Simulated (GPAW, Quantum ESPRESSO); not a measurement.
## S K ELNES/XANES of NaYS2 (R-3m) from DFT

What does one-electron theory with a core hole give for the S K edge of NaYS2 (R-3m)?

Main program and level: GPAW 26.7.0; X-ray absorption from dipole matrix elements to empty bands, plane-wave PAW LDA.

This is a report of a sequence of runs, with most program output left out.

## 1. The structure

Symmetry: R-3m, No. 166, trigonal system. The conventional cell has a = 3.960 Å, b = 3.960 Å, c = 19.867 Å, α = 90.00°, β = 90.00°, γ = 120.00°. Nearest to Y lie 6 S at 2.74 Å. S has 3 Y at 2.74 Å and 3 Na at 2.91 Å nearest. Nearest to Na lie 6 S at 2.91 Å. Farther neighbours and most contacts between anions are not listed.

As a file:

```xyz
4
Lattice="1.9802 1.1433 6.6223 -1.9802 1.1433 6.6223 0.0000 -2.2865 6.6223" Properties=species:S:1:pos:R:3 pbc="T T T"
Y     0.0000    0.0000    9.9335
S     0.0000    0.0000   15.0473
S     0.0000    0.0000    4.8197
Na    0.0000    0.0000    0.0000
```

## 2. The field without a hole

The ground state comes first: it tells whether the system has a gap, which decides how the excited electron is treated.

File scf.py:

```python
import numpy as np
from ase import Atoms
from ase.parallel import parprint, paropen
from gpaw import GPAW, PW, FermiDirac, Mixer, MixerDif, setup_paths
from gpaw.test import gen
setup_paths.insert(0, '.')
gen('S', name='nch1s', xcname='LDA', corehole=(1, 0, 0), write_xml=True)
from gpaw.mpi import world
world.barrier()

atoms = Atoms('YS2Na',
    cell=[[1.9802, 1.143269, 6.62233333],
     [-1.9802, 1.143269, 6.62233333],
     [0, -2.28653801, 6.62233333]],
    scaled_positions=[[0.5, 0.5, 0.5],
     [0.7574, 0.7574, 0.7574],
     [0.2426, 0.2426, 0.2426],
     [0, 0, 0]],
    pbc=True)
atoms.calc = calc = GPAW(legacy_gpaw=True, mode=PW(500, force_complex_dtype=True), xc='LDA', setups={1: 'nch1s'},
    kpts={'size': (7, 7, 7), 'gamma': True}, occupations=FermiDirac(0.05),
    charge=0, mixer=Mixer(0.1, 5, 50), maxiter=150,
    convergence={'density': 0.0001, 'eigenstates': 1e-6}, txt='scf.txt')
energy = atoms.get_potential_energy() + calc.get_reference_energy()
ef = calc.get_fermi_level()
out = dict(energy=energy, fermi=ef, forces=atoms.get_forces().tolist())
parprint(f'all-electron energy {energy:.4f} eV, Fermi level {ef:.4f} eV')
ev = np.array([[calc.get_eigenvalues(k, s) for k in range(len(calc.get_ibz_k_points()))] for s in range(calc.get_number_of_spins())])
out['homo'], out['lumo'], out['counts'] = ev[ev < ef].max(), ev[ev > ef].min(), sorted(set((ev < ef).sum((0, 2)).tolist()))
out['filled'] = (ev[:, 0] < ef).sum(1).tolist()
import json
with paropen('out.json', 'w') as f:
    json.dump(out, f)
```

Launch:

```bash
$ OMP_NUM_THREADS=1 mpirun -n 4 gpaw python scf.py
```

Wall time 73 s (4 MPI ranks of Arm Neoverse V1, shared host); peak memory 0.29 GiB; 4.8 min of CPU time.

The mesh shows a gap of 2.16 eV, so the hole is first treated in a charged cell, without the excited electron.

## 3. Spectrum without a core hole, S atom 2

Without a hole the spectrum is the empty density of states of the right symmetry on the absorber, weighted by matrix elements. It needs only the small cell and serves as the baseline. The data set with a hole of occupation 0 only carries the core orbital.

The absorber has 3 Y at 2.74 Å and 3 Na at 2.91 Å (distorted octahedral, site symmetry 3m).

File xas.py:

```python
import numpy as np
from ase import Atoms
from ase.parallel import parprint, paropen
from gpaw import GPAW, PW, FermiDirac, Mixer, MixerDif, setup_paths
from gpaw.test import gen
setup_paths.insert(0, '.')
gen('S', name='nch1s', xcname='LDA', corehole=(1, 0, 0), write_xml=True)
from gpaw.mpi import world
world.barrier()

atoms = Atoms('YS2Na',
    cell=[[1.9802, 1.143269, 6.62233333],
     [-1.9802, 1.143269, 6.62233333],
     [0, -2.28653801, 6.62233333]],
    scaled_positions=[[0.5, 0.5, 0.5],
     [0.7574, 0.7574, 0.7574],
     [0.2426, 0.2426, 0.2426],
     [0, 0, 0]],
    pbc=True)
atoms.calc = calc = GPAW(legacy_gpaw=True, mode=PW(500, force_complex_dtype=True), xc='LDA', setups={1: 'nch1s'},
    kpts={'size': (7, 7, 7), 'gamma': True}, occupations=FermiDirac(0.02),
    charge=0, mixer=Mixer(0.1, 5, 50), maxiter=150,
    convergence={'density': 0.0001, 'eigenstates': 1e-6}, txt='scf.txt')
energy = atoms.get_potential_energy() + calc.get_reference_energy()
ef = calc.get_fermi_level()
out = dict(energy=energy, fermi=ef, forces=atoms.get_forces().tolist())
parprint(f'all-electron energy {energy:.4f} eV, Fermi level {ef:.4f} eV')
ev = np.array([[calc.get_eigenvalues(k, s) for k in range(len(calc.get_ibz_k_points()))] for s in range(calc.get_number_of_spins())])
out['homo'], out['lumo'], out['counts'] = ev[ev < ef].max(), ev[ev > ef].min(), sorted(set((ev < ef).sum((0, 2)).tolist()))
out['filled'] = (ev[:, 0] < ef).sum(1).tolist()

from ase.units import Ha
from gpaw.xas import dipole_matrix_elements
nb = int(calc.get_number_of_electrons() / 2) + 62
top, nb = nb, nb + 8 + nb // 12
nscf = calc.fixed_density(kpts={'size': (5, 5, 5), 'gamma': True}, nbands=nb,
    convergence={'bands': top, 'eigenstates': 5e-3}, maxiter=60, txt='nscf.txt')
cell = atoms.cell.array
ops = [cell.T @ U.T @ np.linalg.inv(cell.T) for U in nscf.wfs.kd.symmetry.op_scc]
filled = [15]  # bands filled in the ground state, by spin
E = np.arange(-25, 34, 0.1)
fwhm = np.interp(E, [4, 25], [0.9, 3.5])
Y, X, zero, highest = 0, 0, 1e9, 1e9
for spin in range(nscf.get_number_of_spins()):
    wfs = nscf.wfs
    mine = wfs.bd.get_slice()  # this rank's bands
    A = dipole_matrix_elements(wfs.setups[1])
    eps = np.zeros((wfs.kd.nibzkpts, nb))
    d = np.zeros((3, A.shape[1], wfs.kd.nibzkpts, nb), complex)
    for kpt in wfs.kpt_u:
        if kpt.s == spin and 1 in kpt.P_ani:
            eps[kpt.k, mine] = kpt.eps_n * Ha
            d[:, :, kpt.k, mine] = (kpt.weight * wfs.nspins / 2) ** 0.5 * np.inner(A, kpt.P_ani[1])
    world.sum(eps)
    world.sum(d)
    T = np.einsum('amkn,bmkn->abkn', d, d.conj()).real
    T = sum(np.einsum('ai,ijkn,bj->abkn', R, T, R) for R in ops) / len(ops)
    empty = np.ones_like(eps, bool) & (np.arange(nb) >= filled[spin])
    zero, highest = min(zero, eps[empty].min()), min(highest, eps[:, top - 1].min())
    lines = [(eps, T, empty)] if spin == 0 else lines + [(eps, T, empty)]
for eps, T, empty in lines:
    f = np.einsum('aakn->akn', T).reshape(3, -1)
    x = eps.ravel() - zero
    w = np.interp(x, E, fwhm) / 2.35482
    g = np.exp(-0.5 * ((E[:, None] - x) / w) ** 2) / (w * (2 * np.pi) ** 0.5)
    Y = Y + (f * empty.ravel()) @ g.T
    X = X + (f * ~empty.ravel()) @ g.T
out.update(E=E.round(2).tolist(), xas=Y.tolist(), xes=X.tolist(), zero=zero, valid=highest - zero, nk=len(eps), nb=nb)
for i in range(0, len(E), 10):
    parprint(f'{E[i]:7.2f}', *(f'{v:10.3e}' for v in Y[:, i]))
import json
with paropen('out.json', 'w') as f:
    json.dump(out, f)
```

Launch:

```bash
$ OMP_NUM_THREADS=1 mpirun -n 4 gpaw python xas.py
```

Wall time 2.1 min (4 MPI ranks); peak memory 0.41 GiB; 8.3 min of CPU time.

The S K spectrum, S atom 2, no core hole (energy from the lowest empty level; intensity scaled to a mean of 1 over the first 20 eV; polarised curves are means over the symmetry-equivalent atoms):

| E (eV) | isotropic | ε ⊥ c | ε ∥ c |
| --- | --- | --- | --- |
| -2.00 | 0.00 | 0.00 | 0.00 |
| -1.25 | 0.00 | 0.00 | 0.00 |
| -0.50 | 0.02 | 0.01 | 0.06 |
| 0.25 | 0.21 | 0.11 | 0.39 |
| 1.00 | 0.57 | 0.49 | 0.74 |
| 1.75 | 0.61 | 0.57 | 0.67 |
| 2.50 | 0.76 | 0.79 | 0.70 |
| 3.25 | 0.98 | 1.17 | 0.60 |
| 4.00 | 1.18 | 1.36 | 0.81 |
| 4.75 | 1.06 | 0.92 | 1.32 |
| 5.50 | 1.41 | 1.19 | 1.84 |
| 6.25 | 1.92 | 1.78 | 2.20 |
| 7.00 | 1.81 | 1.85 | 1.73 |
| 7.75 | 1.48 | 1.62 | 1.20 |
| 8.50 | 1.33 | 1.54 | 0.92 |
| 9.25 | 1.05 | 1.16 | 0.83 |
| 10.00 | 0.86 | 0.88 | 0.83 |
| 10.75 | 0.80 | 0.79 | 0.83 |
| 11.50 | 0.86 | 0.83 | 0.93 |
| 12.25 | 0.92 | 0.86 | 1.04 |
| 13.00 | 0.95 | 0.86 | 1.13 |
| 13.75 | 1.01 | 0.92 | 1.18 |
| 14.50 | 1.05 | 1.00 | 1.14 |
| 15.25 | 1.02 | 1.01 | 1.06 |
| 16.00 | 0.94 | 0.94 | 0.96 |
| 16.75 | 0.85 | 0.86 | 0.83 |
| 17.50 | 0.77 | 0.80 | 0.73 |
| 18.25 | 0.75 | 0.77 | 0.70 |
| 19.00 | 0.78 | 0.80 | 0.74 |
| 19.75 | 0.84 | 0.85 | 0.82 |
| 20.50 | 0.88 | 0.89 | 0.86 |
| 21.25 | 0.86 | 0.87 | 0.84 |
| 22.00 | 0.81 | 0.82 | 0.79 |
| 22.75 | 0.75 | 0.76 | 0.74 |
| 23.50 | 0.72 | 0.72 | 0.73 |
| 24.25 | 0.74 | 0.71 | 0.79 |
| 25.00 | 0.81 | 0.77 | 0.90 |
| 25.75 | 0.94 | 0.90 | 1.01 |
| 26.50 | 1.08 | 1.07 | 1.10 |
| 27.25 | 1.19 | 1.22 | 1.12 |
| 28.00 | 1.21 | 1.28 | 1.09 |
| 28.75 | 1.14 | 1.21 | 1.01 |
| 29.50 | 1.01 | 1.08 | 0.89 |
| 30.25 | 0.88 | 0.93 | 0.78 |
| 31.00 | 0.80 | 0.84 | 0.71 |
| 31.75 | 0.77 | 0.81 | 0.69 |

Main maxima below 24 eV (height): 3.8 eV (1.19), 6.5 eV (1.98), 14.6 eV (1.05) and 20.7 eV (0.88). A K edge sees empty p states; the first features are S p mixed into the empty d states of the Y neighbours, and the broad ones above probably into the cations' higher empty bands.

The same matrix elements for filled bands give the S K emission of S atom 2 (ground-state approximation; energy from the lowest empty level, largest value 1):

| E (eV) | emission |
| --- | --- |
| -24.00 | 0.00 |
| -23.25 | 0.00 |
| -22.50 | 0.00 |
| -21.75 | 0.00 |
| -21.00 | 0.00 |
| -20.25 | 0.00 |
| -19.50 | 0.00 |
| -18.75 | 0.00 |
| -18.00 | 0.00 |
| -17.25 | 0.00 |
| -16.50 | 0.00 |
| -15.75 | 0.00 |
| -15.00 | 0.00 |
| -14.25 | 0.00 |
| -13.50 | 0.00 |
| -12.75 | 0.00 |
| -12.00 | 0.00 |
| -11.25 | 0.00 |
| -10.50 | 0.00 |
| -9.75 | 0.00 |
| -9.00 | 0.00 |
| -8.25 | 0.00 |
| -7.50 | 0.00 |
| -6.75 | 0.00 |
| -6.00 | 0.03 |
| -5.25 | 0.29 |
| -4.50 | 0.57 |
| -3.75 | 0.95 |
| -3.00 | 0.79 |
| -2.25 | 0.28 |
| -1.50 | 0.01 |
| -0.75 | 0.00 |
| 0.00 | 0.00 |
| 0.75 | 0.00 |
| 1.50 | 0.00 |
| 2.25 | 0.00 |
| 3.00 | 0.00 |

Emission maxima: -3.6 eV (1.00).

## 4. Supercell without a hole, the energy reference

The photon energy needs a difference of total energies, so the cell and mesh of the coming hole run are first run without a hole.

scf.py: that of step 2 with these lines changed.

```diff
@@ -10,13 +10,21 @@
 
-atoms = Atoms('YS2Na',
-    cell=[[1.9802, 1.143269, 6.62233333],
-     [-1.9802, 1.143269, 6.62233333],
-     [0, -2.28653801, 6.62233333]],
-    scaled_positions=[[0.5, 0.5, 0.5],
-     [0.7574, 0.7574, 0.7574],
-     [0.2426, 0.2426, 0.2426],
-     [0, 0, 0]],
+atoms = Atoms('Y3S6Na3',
+    cell=[[0, 6.85961402, 0],
+     [5.9406, 3.42980701, 0],
+     [-1.9802, -1.143269, -6.62233333]],
+    scaled_positions=[[0, 0.5, 0.5],
+     [0.33333333, 0.83333333, 0.5],
+     [0.66666667, 0.16666667, 0.5],
+     [0, 0.2426, 0.7278],
+     [0.33333333, 0.57593333, 0.7278],
+     [0.66666667, 0.90926667, 0.7278],
+     [0, 0.7574, 0.2722],
+     [0.33333333, 0.09073333, 0.2722],
+     [0.66666667, 0.42406667, 0.2722],
+     [0, 0, 0],
+     [0.33333333, 0.33333333, 0],
+     [0.66666667, 0.66666667, 0]],
     pbc=True)
-atoms.calc = calc = GPAW(legacy_gpaw=True, mode=PW(500, force_complex_dtype=True), xc='LDA', setups={1: 'nch1s'},
-    kpts={'size': (7, 7, 7), 'gamma': True}, occupations=FermiDirac(0.05),
+atoms.calc = calc = GPAW(legacy_gpaw=True, mode=PW(500, force_complex_dtype=True), xc='LDA', setups={3: 'nch1s'},
+    kpts={'size': (3, 3, 2), 'gamma': True}, occupations=FermiDirac(0.02),
     charge=0, mixer=Mixer(0.1, 5, 50), maxiter=150,
```

Launch:

```bash
$ OMP_NUM_THREADS=1 mpirun -n 4 gpaw python scf.py
```

Wall time 34 s (4 MPI ranks); peak memory 0.27 GiB.

Reference energy: -354178.421 eV with the cores included.

## 5. Spectrum with FCH, S atom 2

The holes are 6.9 Å apart. In GPAW the data set carries the hole's charge, so charge=0 means a charged cell and charge=-1 a neutral one. The excited electron is left out and a uniform background balances the charge. After the field has converged, empty bands are computed with the density fixed and the dipole matrix elements are summed.

xas.py: that of step 3 with these lines changed.

```diff
@@ -6,3 +6,3 @@
 setup_paths.insert(0, '.')
-gen('S', name='nch1s', xcname='LDA', corehole=(1, 0, 0), write_xml=True)
+gen('S', name='fch1s', xcname='LDA', corehole=(1, 0, 1), write_xml=True)
 from gpaw.mpi import world
@@ -10,13 +10,21 @@
 
-atoms = Atoms('YS2Na',
-    cell=[[1.9802, 1.143269, 6.62233333],
-     [-1.9802, 1.143269, 6.62233333],
-     [0, -2.28653801, 6.62233333]],
-    scaled_positions=[[0.5, 0.5, 0.5],
-     [0.7574, 0.7574, 0.7574],
-     [0.2426, 0.2426, 0.2426],
-     [0, 0, 0]],
+atoms = Atoms('Y3S6Na3',
+    cell=[[0, 6.85961402, 0],
+     [5.9406, 3.42980701, 0],
+     [-1.9802, -1.143269, -6.62233333]],
+    scaled_positions=[[0, 0.5, 0.5],
+     [0.33333333, 0.83333333, 0.5],
+     [0.66666667, 0.16666667, 0.5],
+     [0, 0.2426, 0.7278],
+     [0.33333333, 0.57593333, 0.7278],
+     [0.66666667, 0.90926667, 0.7278],
+     [0, 0.7574, 0.2722],
+     [0.33333333, 0.09073333, 0.2722],
+     [0.66666667, 0.42406667, 0.2722],
+     [0, 0, 0],
+     [0.33333333, 0.33333333, 0],
+     [0.66666667, 0.66666667, 0]],
     pbc=True)
-atoms.calc = calc = GPAW(legacy_gpaw=True, mode=PW(500, force_complex_dtype=True), xc='LDA', setups={1: 'nch1s'},
-    kpts={'size': (7, 7, 7), 'gamma': True}, occupations=FermiDirac(0.02),
+atoms.calc = calc = GPAW(legacy_gpaw=True, mode=PW(500, force_complex_dtype=True), xc='LDA', setups={3: 'fch1s'},
+    kpts={'size': (3, 3, 2), 'gamma': True}, occupations=FermiDirac(0.02),
     charge=0, mixer=Mixer(0.1, 5, 50), maxiter=150,
@@ -33,5 +41,5 @@
 from gpaw.xas import dipole_matrix_elements
-nb = int(calc.get_number_of_electrons() / 2) + 62
+nb = int(calc.get_number_of_electrons() / 2) + 178
 top, nb = nb, nb + 8 + nb // 12
-nscf = calc.fixed_density(kpts={'size': (5, 5, 5), 'gamma': True}, nbands=nb,
+nscf = calc.fixed_density(kpts={'size': (3, 3, 3), 'gamma': True}, nbands=nb,
     convergence={'bands': top, 'eigenstates': 5e-3}, maxiter=60, txt='nscf.txt')
@@ -39,4 +47,4 @@
 ops = [cell.T @ U.T @ np.linalg.inv(cell.T) for U in nscf.wfs.kd.symmetry.op_scc]
-filled = [15]  # bands filled in the ground state, by spin
-E = np.arange(-25, 34, 0.1)
+filled = [45]  # bands filled in the ground state, by spin
+E = np.arange(-6, 34, 0.1)
 fwhm = np.interp(E, [4, 25], [0.9, 3.5])
@@ -46,3 +54,3 @@
     mine = wfs.bd.get_slice()  # this rank's bands
-    A = dipole_matrix_elements(wfs.setups[1])
+    A = dipole_matrix_elements(wfs.setups[3])
     eps = np.zeros((wfs.kd.nibzkpts, nb))
@@ -50,5 +58,5 @@
     for kpt in wfs.kpt_u:
-        if kpt.s == spin and 1 in kpt.P_ani:
+        if kpt.s == spin and 3 in kpt.P_ani:
             eps[kpt.k, mine] = kpt.eps_n * Ha
-            d[:, :, kpt.k, mine] = (kpt.weight * wfs.nspins / 2) ** 0.5 * np.inner(A, kpt.P_ani[1])
+            d[:, :, kpt.k, mine] = (kpt.weight * wfs.nspins / 2) ** 0.5 * np.inner(A, kpt.P_ani[3])
     world.sum(eps)
```

Launch:

```bash
$ OMP_NUM_THREADS=1 mpirun -n 4 gpaw python xas.py
```

Run time: 3.4 min. Hardware: 4 MPI ranks; peak memory 0.52 GiB.

(Part 1 of 2 ends here.)

[Logs are printed without paths, hosts, clocks, repeated set-up lines and the standing remarks that a program may print on its own settings, such as how far it seeks lower states.]

[Hosts, paths, dates, database ids (printed as entryN), source tags and the programs' standing remarks are cut or masked in the printed files.]

[Lists of maxima count a maximum above −3 eV only where it reaches 4 % of the highest in the window and stands out from its surroundings by 2 % of it (1.5 % where it reaches 55 %); shoulders and weaker maxima are passed over, and of the rest the first, up to two pre-edge ones and the few strongest are named.]

[This study's Quantum ESPRESSO runs used version 7.5.]
